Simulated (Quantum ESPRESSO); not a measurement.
## Bands by layer and vacuum level of monolayer T-SnSe2

How far below the vacuum do the levels of monolayer T-SnSe2 lie, and where along the normal do they sit?

Main program and level: Quantum ESPRESSO 7.5; DFT, PBEsol, plane waves, ultrasoft GBRV pseudopotentials, scalar-relativistic, in the first sound run; inputs show where later runs differ.

**1. The structure**

The structure is trigonal, space group P-3m1 (No. 164). The conventional cell has a = 3.811 Å, b = 3.811 Å, c = 6.136 Å, α = 90.00°, β = 90.00°, γ = 120.00°. Nearest to Sn lie 6 Se at 2.68 Å. Se has 3 Sn at 2.68 Å nearest. Farther neighbours and most contacts between anions are not listed.

Coordinates:

```cif
data_structure
_symmetry_space_group_name_H-M 'P 1'
_symmetry_Int_Tables_number 1
_cell_length_a 3.8110
_cell_length_b 3.8110
_cell_length_c 6.1360
_cell_angle_alpha 90.000
_cell_angle_beta 90.000
_cell_angle_gamma 120.000
_cell_volume 77.18
loop_
_atom_site_label
_atom_site_type_symbol
_atom_site_fract_x
_atom_site_fract_y
_atom_site_fract_z
_atom_site_occupancy
Sn1 Sn 0.00000 0.00000 0.00000 1
Se2 Se 0.66667 0.33333 0.75100 1
Se3 Se 0.33333 0.66667 0.24900 1
```

**2. Projected DOS and spectra**

projwfc.x splits the states by atom and shell, which the spectra need, since each shell has its own cross section.

projwfc.in

```
&projwfc
  prefix = 'pes'
  outdir = './tmp'
  filpdos = 'pes'
  ngauss = 0
  degauss = 0.00735
  DeltaE = 0.05
  Emin = -23.11
  Emax = 18.89
/
```

The run is started by

```console
> OMP_NUM_THREADS=1 mpirun -n 4 projwfc.x -nk 4 -in projwfc.in > projwfc.out
```

Log:

```text
Program PROJWFC v.7.5 starts

     This program is part of the open-source Quantum ESPRESSO suite
     for quantum simulation of materials; please cite
         "P. Giannozzi et al., J. Phys.:Condens. Matter 21 395502 (2009);
         "P. Giannozzi et al., J. Phys.:Condens. Matter 29 465901 (2017);
         "P. Giannozzi et al., J. Chem. Phys. 152 154105 (2020);
          URL
     in publications or presentations arising from this work. More details at

     Parallel version (MPI & OpenMP), running on       4 processor cores
     Number of MPI processes:                 4
     Threads/MPI process:                     1

     MPI processes distributed on     1 nodes
     K-points division:     npool     =       4
     629464 MiB available memory on the printing compute node when the environment starts

     ./tmp/pes.save/

     IMPORTANT: XC functional enforced from input :
     Exchange-correlation= PBESOL
                           (   1   4  10   8   0   0   0)
     Any further DFT definition will be discarded
     Please, verify this is what you really want

     G-vector sticks info
     --------------------
     sticks:   dense  smooth     PW     G-vecs:    dense   smooth      PW
     Sum         721     583    163                24869    17837    2923

     Using Slab Decomposition

     Gaussian broadening (read from input): ngauss,degauss=   0    0.007350

     Calling projwave ....
     Subspace diagonalization in iterative solution of the eigenvalue problem:
     a serial algorithm will be used

  Problem Sizes
  natomwfc =           17
  nbnd     =           25
  nkstot   =          100
  npwx     =         2255
  nkb      =           54

     Atomic states used for projection
     (read from pseudopotential files):

     state #   1: atom   1 (Sn ), wfc  1 (l=2 m= 1)
     state #   2: atom   1 (Sn ), wfc  1 (l=2 m= 2)
     state #   3: atom   1 (Sn ), wfc  1 (l=2 m= 3)
     state #   4: atom   1 (Sn ), wfc  1 (l=2 m= 4)
     state #   5: atom   1 (Sn ), wfc  1 (l=2 m= 5)
     state #   6: atom   1 (Sn ), wfc  2 (l=0 m= 1)
     state #   7: atom   1 (Sn ), wfc  3 (l=1 m= 1)
     state #   8: atom   1 (Sn ), wfc  3 (l=1 m= 2)
     state #   9: atom   1 (Sn ), wfc  3 (l=1 m= 3)
     state #  10: atom   2 (Se ), wfc  1 (l=0 m= 1)
     state #  11: atom   2 (Se ), wfc  2 (l=1 m= 1)
     state #  12: atom   2 (Se ), wfc  2 (l=1 m= 2)
     state #  13: atom   2 (Se ), wfc  2 (l=1 m= 3)
     state #  14: atom   3 (Se ), wfc  1 (l=0 m= 1)
     state #  15: atom   3 (Se ), wfc  2 (l=1 m= 1)
     state #  16: atom   3 (Se ), wfc  2 (l=1 m= 2)
     state #  17: atom   3 (Se ), wfc  2 (l=1 m= 3)

 k =   0.0000000000  0.0000000000  0.0000000000
==== e(   1) =   -14.66605 eV ====
     psi = 0.363*[#   4]+0.363*[#   5]+0.134*[#   2]+0.134*[#   3]+0.001*[#  12]
          +0.001*[#  13]+0.001*[#  16]+0.001*[#  17]
    |psi|^2 = 1.000
==== e(   2) =   -14.66605 eV ====
     psi = 0.363*[#   4]+0.363*[#   5]+0.134*[#   2]+0.134*[#   3]+0.001*[#  12]
          +0.001*[#  13]+0.001*[#  16]+0.001*[#  17]
    |psi|^2 = 1.000
==== e(   3) =   -14.62551 eV ====
     psi = 0.998*[#   1]
    |psi|^2 = 1.000
==== e(   4) =   -14.61031 eV ====
     psi = 0.365*[#   2]+0.365*[#   3]+0.135*[#   4]+0.135*[#   5]
    |psi|^2 = 1.000
==== e(   5) =   -14.61031 eV ====
     psi = 0.365*[#   2]+0.365*[#   3]+0.135*[#   4]+0.135*[#   5]
    |psi|^2 = 1.000
==== e(   6) =    -7.51183 eV ====
     psi = 0.349*[#  10]+0.349*[#  14]+0.280*[#   6]+0.010*[#  11]+0.010*[#  15]

    |psi|^2 = 0.998
==== e(   7) =    -5.71993 eV ====
     psi = 0.398*[#  10]+0.398*[#  14]+0.201*[#   7]+0.001*[#  11]+0.001*[#  15]

    |psi|^2 = 0.999
==== e(   8) =     0.40831 eV ====
     psi = 0.266*[#  11]+0.266*[#  15]+0.261*[#   6]+0.101*[#  10]+0.101*[#  14]
          +0.001*[#   1]
    |psi|^2 = 0.996
==== e(   9) =     5.82152 eV ====
     psi = 0.193*[#  12]+0.193*[#  13]+0.193*[#  16]+0.193*[#  17]+0.110*[#   8]
          +0.110*[#   9]
    |psi|^2 = 0.993
==== e(  10) =     5.82152 eV ====
     psi = 0.193*[#  12]+0.193*[#  13]+0.193*[#  16]+0.193*[#  17]+0.110*[#   8]
          +0.110*[#   9]
    |psi|^2 = 0.993
==== e(  11) =     6.13225 eV ====
     psi = 0.245*[#  12]+0.245*[#  13]+0.245*[#  16]+0.245*[#  17]+0.001*[#   4]
          +0.001*[#   5]
    |psi|^2 = 0.983
==== e(  12) =     6.13225 eV ====
     psi = 0.245*[#  12]+0.245*[#  13]+0.245*[#  16]+0.245*[#  17]+0.001*[#   4]
          +0.001*[#   5]
    |psi|^2 = 0.983
==== e(  13) =     6.52520 eV ====
     psi = 0.447*[#  11]+0.447*[#  15]+0.064*[#   7]+0.017*[#  10]+0.017*[#  14]

    |psi|^2 = 0.994
==== e(  14) =     7.51434 eV ====
     psi = 0.444*[#   6]+0.207*[#  11]+0.207*[#  15]+0.048*[#  10]+0.048*[#  14]

    |psi|^2 = 0.954
==== e(  15) =     9.36443 eV ====
     psi = 0.667*[#   7]+0.077*[#  10]+0.077*[#  14]+0.038*[#  11]+0.038*[#  15]

    |psi|^2 = 0.896
==== e(  16) =    11.10616 eV ====
     psi = 0.366*[#   8]+0.366*[#   9]+0.053*[#  12]+0.053*[#  13]+0.053*[#  16]
          +0.053*[#  17]
    |psi|^2 = 0.945
[...]
psi = 0.366*[#   8]+0.366*[#   9]+0.053*[#  12]+0.053*[#  13]+0.053*[#  16]
          +0.053*[#  17]
[...]
psi = 0.001*[#  12]+0.001*[#  13]+0.001*[#  16]+0.001*[#  17]
[...]
psi = 0.001*[#  12]+0.001*[#  13]+0.001*[#  16]+0.001*[#  17]
[...]
psi = 0.012*[#   6]+0.010*[#  11]+0.010*[#  15]
[...]
psi = 0.050*[#   7]+0.008*[#  11]+0.008*[#  15]+0.006*[#  10]+0.006*[#  14]

[...]
psi = 0.002*[#  12]+0.002*[#  13]+0.002*[#  16]+0.002*[#  17]
[...]
psi = 0.002*[#  12]+0.002*[#  13]+0.002*[#  16]+0.002*[#  17]
[...]
psi = 0.013*[#   8]+0.013*[#   9]+0.002*[#  12]+0.002*[#  13]+0.002*[#  16]
          +0.002*[#  17]
[...]
k =   0.0000000000  0.0000000000  0.1035147762
[...]
+0.001*[#  13]+0.001*[#  16]+0.001*[#  17]
[...]
+0.001*[#  13]+0.001*[#  16]+0.001*[#  17]
[...]
psi = 0.998*[#   1]
[...]
psi = 0.365*[#   2]+0.365*[#   3]+0.135*[#   4]+0.135*[#   5]
[...]
psi = 0.365*[#   2]+0.365*[#   3]+0.135*[#   4]+0.135*[#   5]
[...]
+0.002*[#   7]
[...]
+0.002*[#   6]
[...]
+0.001*[#   1]
[...]
+0.104*[#   9]
[...]
+0.104*[#   9]
[...]
+0.024*[#  14]
[...]
+0.003*[#   9]+0.001*[#   4]+0.001*[#   5]
[...]
k =   0.0000000000  0.1924500897  0.1035147762
[...]
+0.011*[#  12]+0.011*[#  13]+0.011*[#  16]+0.011*[#  17]
[...]
psi = 0.003*[#  11]+0.003*[#  15]
[...]
+0.003*[#  16]+0.003*[#  17]+0.001*[#   8]+0.001*[#   9]
[...]
psi = 0.016*[#   7]+0.001*[#  10]+0.001*[#  14]
[...]
k =   0.0000000000  0.1924500897  0.2070295524
[...]
+0.018*[#  12]+0.018*[#  13]+0.018*[#  16]+0.018*[#  17]
[...]
+0.002*[#  17]+0.001*[#  10]+0.001*[#  14]
[...]
+0.002*[#  12]+0.002*[#  13]+0.002*[#  16]+0.002*[#  17]
[...]
psi = 0.013*[#   7]+0.001*[#  10]+0.001*[#  14]
[...]
k =   0.0000000000  0.1924500897 -0.3105443286
[...]
+0.001*[#  12]+0.001*[#  13]+0.001*[#  16]+0.001*[#  17]
[...]
+0.022*[#  12]+0.022*[#  13]+0.022*[#  16]+0.022*[#  17]
[...]
psi = 0.002*[#   7]+0.002*[#  11]+0.002*[#  15]
[...]
psi = 0.008*[#   7]+0.001*[#  10]+0.001*[#  14]
[...]
k =   0.0000000000  0.2886751346  0.0000000000
[...]
+0.029*[#  12]+0.029*[#  13]+0.029*[#  16]+0.029*[#  17]
[...]
psi = 0.003*[#   8]+0.003*[#   9]
[...]
psi = 0.003*[#   8]+0.003*[#   9]
[...]
psi = 0.005*[#   7]
[...]
k =   0.0000000000  0.2886751346  0.1035147762
[...]
psi = 0.002*[#   8]+0.002*[#   9]
[...]
psi = 0.001*[#   8]+0.001*[#   9]
[...]
k =   0.0000000000  0.2886751346  0.2070295524
[...]
k =   0.0000000000  0.2886751346 -0.3105443286
[...]
k =   0.0000000000  0.3849001794  0.0000000000
[...]
psi = 0.006*[#   7]+0.001*[#  11]+0.001*[#  15]
[...]
psi = 0.013*[#   8]+0.013*[#   9]
[...]
k =   0.0000000000  0.3849001794  0.1035147762
[...]
psi = 0.013*[#   8]+0.013*[#   9]
[...]
psi = 0.004*[#   8]+0.004*[#   9]
[...]
k =   0.0000000000  0.3849001794  0.2070295524
[...]
psi = 0.006*[#   8]+0.006*[#   9]
[...]
k =   0.0000000000  0.3849001794 -0.3105443286
[...]
psi = 0.005*[#   7]+0.002*[#   6]
[...]
psi = 0.002*[#   8]+0.002*[#   9]
[...]
k =   0.0000000000  0.4811252243  0.0000000000
[...]
+0.004*[#  17]+0.001*[#  11]+0.001*[#  15]
[...]
psi = 0.022*[#   7]
[...]
+0.001*[#  10]+0.001*[#  14]+0.001*[#   6]
[...]
+0.003*[#  16]+0.003*[#  17]+0.002*[#  10]+0.002*[#  14]
[...]
k =   0.0000000000  0.4811252243  0.1035147762
[...]
+0.005*[#  10]+0.005*[#  14]+0.002*[#  11]+0.002*[#  15]
[...]
+0.002*[#   3]+0.002*[#   8]+0.002*[#   9]
[...]
psi = 0.340*[#   6]+0.094*[#  11]+0.094*[#  15]+0.092*[#  12]+0.
[... cut ...]
[...]
psi = 0.286*[#   4]+0.286*[#   5]+0.213*[#   2]+0.213*[#   3]
[...]
psi = 0.002*[#  11]+0.002*[#  15]
[...]
k =   0.0000000000  0.3849001794 -0.1035147762
[...]
+0.004*[#  10]+0.004*[#  14]+0.001*[#  11]+0.001*[#  15]
[...]
psi = 0.360*[#   2]+0.360*[#   3]+0.138*[#   4]+0.138*[#   5]
[...]
psi = 0.362*[#   4]+0.362*[#   5]+0.138*[#   2]+0.138*[#   3]
[...]
+0.026*[#  17]+0.002*[#  10]+0.002*[#  14]
[...]
+0.001*[#  13]+0.001*[#  16]+0.001*[#  17]
[...]
psi = 0.007*[#   8]+0.007*[#   9]
[...]
+0.004*[#  16]+0.004*[#  17]+0.001*[#  10]+0.001*[#  14]
[...]
k =   0.0000000000  0.3849001794 -0.2070295524
[...]
+0.004*[#  10]+0.004*[#  14]+0.001*[#  11]+0.001*[#  15]
[...]
psi = 0.360*[#   2]+0.360*[#   3]+0.138*[#   4]+0.138*[#   5]
[...]
psi = 0.362*[#   4]+0.362*[#   5]+0.138*[#   2]+0.138*[#   3]
[...]
+0.001*[#  11]+0.001*[#  15]
[...]
+0.002*[#   8]+0.002*[#   9]+0.002*[#  10]+0.002*[#  14]
[...]
psi = 0.007*[#   8]+0.007*[#   9]
[...]
k =   0.0000000000  0.4811252243 -0.1035147762
[...]
+0.005*[#  10]+0.005*[#  14]+0.002*[#  11]+0.002*[#  15]
[...]
psi = 0.401*[#   2]+0.401*[#   3]+0.097*[#   4]+0.097*[#   5]
[...]
psi = 0.402*[#   4]+0.402*[#   5]+0.098*[#   2]+0.098*[#   3]
[...]
+0.004*[#  11]+0.004*[#  15]
[...]
+0.004*[#   9]
[...]
+0.025*[#  14]+0.002*[#   6]
[...]
+0.066*[#  16]+0.066*[#  17]+0.027*[#   8]+0.027*[#   9]+0.017*[#  10]
          +0.017*[#  14]+0.004*[#   6]
[...]
+0.163*[#   9]
[...]
+0.043*[#  17]+0.014*[#   6]+0.004*[#   8]+0.004*[#   9]+0.002*[#  10]
          +0.002*[#  14]
[...]
+0.002*[#   3]
[...]
+0.070*[#  11]+0.070*[#  15]+0.030*[#   8]+0.030*[#   9]+0.010*[#   7]
          +0.010*[#  10]+0.010*[#  14]
[...]
+0.043*[#  10]+0.043*[#  14]+0.011*[#   6]+0.008*[#  12]+0.008*[#  13]
          +0.008*[#  16]+0.008*[#  17]
[...]
+0.010*[#  11]+0.010*[#  15]+0.010*[#   8]+0.010*[#   9]+0.003*[#   6]
          +0.002*[#  10]+0.002*[#  14]
[...]
+0.079*[#  17]
[...]
+0.036*[#  12]+0.036*[#  13]+0.036*[#  16]+0.036*[#  17]+0.029*[#   6]
          +0.010*[#  10]+0.010*[#  14]
[...]
psi = 0.041*[#   7]+0.007*[#   8]+0.007*[#   9]+0.005*[#  12]+0.005*[#  13]
          +0.005*[#  16]+0.005*[#  17]+0.002*[#   6]+0.001*[#  11]+0.001*[#  15]

[...]
psi = 0.022*[#   7]+0.007*[#   6]+0.003*[#  12]+0.003*[#  13]+0.003*[#  16]
          +0.003*[#  17]+0.002*[#   8]+0.002*[#   9]
    |psi|^2 = 0.047
==== e(  21) =    18.28606 eV ====
     psi = 0.048*[#   7]+0.004*[#  12]+0.004*[#  13]+0.004*[#  16]+0.004*[#  17]
          +0.002*[#   6]+0.002*[#  11]+0.002*[#  15]
    |psi|^2 = 0.070
==== e(  22) =    18.61428 eV ====
     psi = 0.018*[#   8]+0.018*[#   9]+0.002*[#  12]+0.002*[#  13]+0.002*[#  16]
          +0.002*[#  17]
    |psi|^2 = 0.044
==== e(  23) =    19.13693 eV ====
     psi = 0.030*[#   8]+0.030*[#   9]+0.009*[#  11]+0.009*[#  15]+0.005*[#  10]
          +0.005*[#  14]+0.002*[#  12]+0.002*[#  13]+0.002*[#  16]+0.002*[#  17]
          +0.001*[#   7]
    |psi|^2 = 0.100
==== e(  24) =    19.78684 eV ====
     psi = 0.008*[#   8]+0.008*[#   9]+0.001*[#  12]+0.001*[#  13]+0.001*[#  16]
          +0.001*[#  17]
    |psi|^2 = 0.022
==== e(  25) =    19.92974 eV ====
     psi = 0.009*[#   7]+0.002*[#  11]+0.002*[#  15]+0.001*[#  12]+0.001*[#  13]
          +0.001*[#  16]+0.001*[#  17]+0.001*[#   6]
    |psi|^2 = 0.022

 k =   0.0000000000  0.4811252243 -0.2070295524
==== e(   1) =   -14.72397 eV ====
     psi = 0.252*[#   2]+0.252*[#   3]+0.232*[#   4]+0.232*[#   5]+0.017*[#   1]
          +0.005*[#  10]+0.005*[#  14]+0.002*[#  11]+0.002*[#  15]
    |psi|^2 = 1.000
==== e(   2) =   -14.64573 eV ====
     psi = 0.401*[#   2]+0.401*[#   3]+0.097*[#   4]+0.097*[#   5]
    |psi|^2 = 1.000
==== e(   3) =   -14.63268 eV ====
     psi = 0
```

Run time: 1.9 s. Hardware: 4 MPI ranks of AMD EPYC 7R43, shared host.

Numbers from this step:

- zero of energy: valence-band maximum
- gap from the DOS mesh: 0.636 eV
- share of occupied states in no projected shell: 0.0039 of the occupied states in the window

Simulated valence spectra by photon energy, shown to 13 eV, since a deeper line would dwarf them at some energies; the 100 % can be that line's tail at the edge; this run's widths, added to any smearing of the DOS itself: Gaussian 0.1 eV, Lorentzian 0.05 eV plus 0.08 an eV of depth. The intensity by binding energy, zero at the valence-band maximum; values in % of the maximum within 13 eV:

```csv
binding energy (eV),21.2 eV,150 eV,400 eV,1486.7 eV,9251.7 eV
-1,1.01,1.44,2.08,1.95,1.02
0,17.7,18.1,18.6,18.5,9.05
1,62.0,63.5,63.3,64.0,33.1
2,34.9,37.4,37.2,38.6,22.7
3,41.7,45.5,45.0,47.5,29.8
4,25.6,29.4,29.3,31.1,20.7
5,9.52,13.6,13.5,14.3,11.4
6,7.33,22.7,18.6,20.5,26.0
7,8.77,28.1,22.9,25.5,34.5
8,2.55,9.30,9.09,9.55,11.2
9,0.678,5.21,6.20,6.12,6.04
10,0.354,7.75,8.18,8.32,9.09
11,-,22.1,17.9,19.6,26.4
12,-,82.6,57.0,66.2,99.5
```

Recipe: projected DOS times atomic cross section and asymmetry factor (unpolarised light, 90° from the beam), occupied states only, a Lorentzian width of 0.05 eV growing by 0.08 eV per eV of binding energy, and a resolution of 0.1 eV. Curves are cut 10 eV under the photon energy, above any shell that the free atom's threshold puts out of reach, or at the lower edge of the window: 10.8 eV at 21.2 eV, 21.6 eV at 150 eV, 21.6 eV at 400 eV, 21.6 eV at 1486.7 eV and 21.6 eV at 9251.7 eV. Matrix elements of the solid and inelastic losses aren't modelled, nor non-dipole terms, which matter above 3 keV.

How the area divides among the shells (%):

```csv
shell,21.2 eV,150 eV,400 eV,1486.7 eV,9251.7 eV
Sn 4d,0.0,26.4,72.1,64.9,24.6
Sn 5s,0.0,5.4,1.7,2.4,10.7
Sn 5p,5.8,2.7,1.4,2.3,4.9
Se 4s,0.0,31.6,9.1,12.4,42.5
Se 4p,94.2,33.9,15.7,17.9,17.3
```

(Continued in part 2 of 6.)

[Logs are printed without paths, hosts, clocks, repeated set-up lines and the standing remarks that a program may print on its own settings, such as how far it seeks lower states.]

[Hosts, paths, dates, database ids (printed as entryN), source tags and the programs' standing remarks are cut or masked in the printed files.]

[Maps of the electrostatic potential energy from the unnamed code leave out the sawtooth potential of an applied field or a dipole correction, so their vacuum need not be flat; work functions include it.]
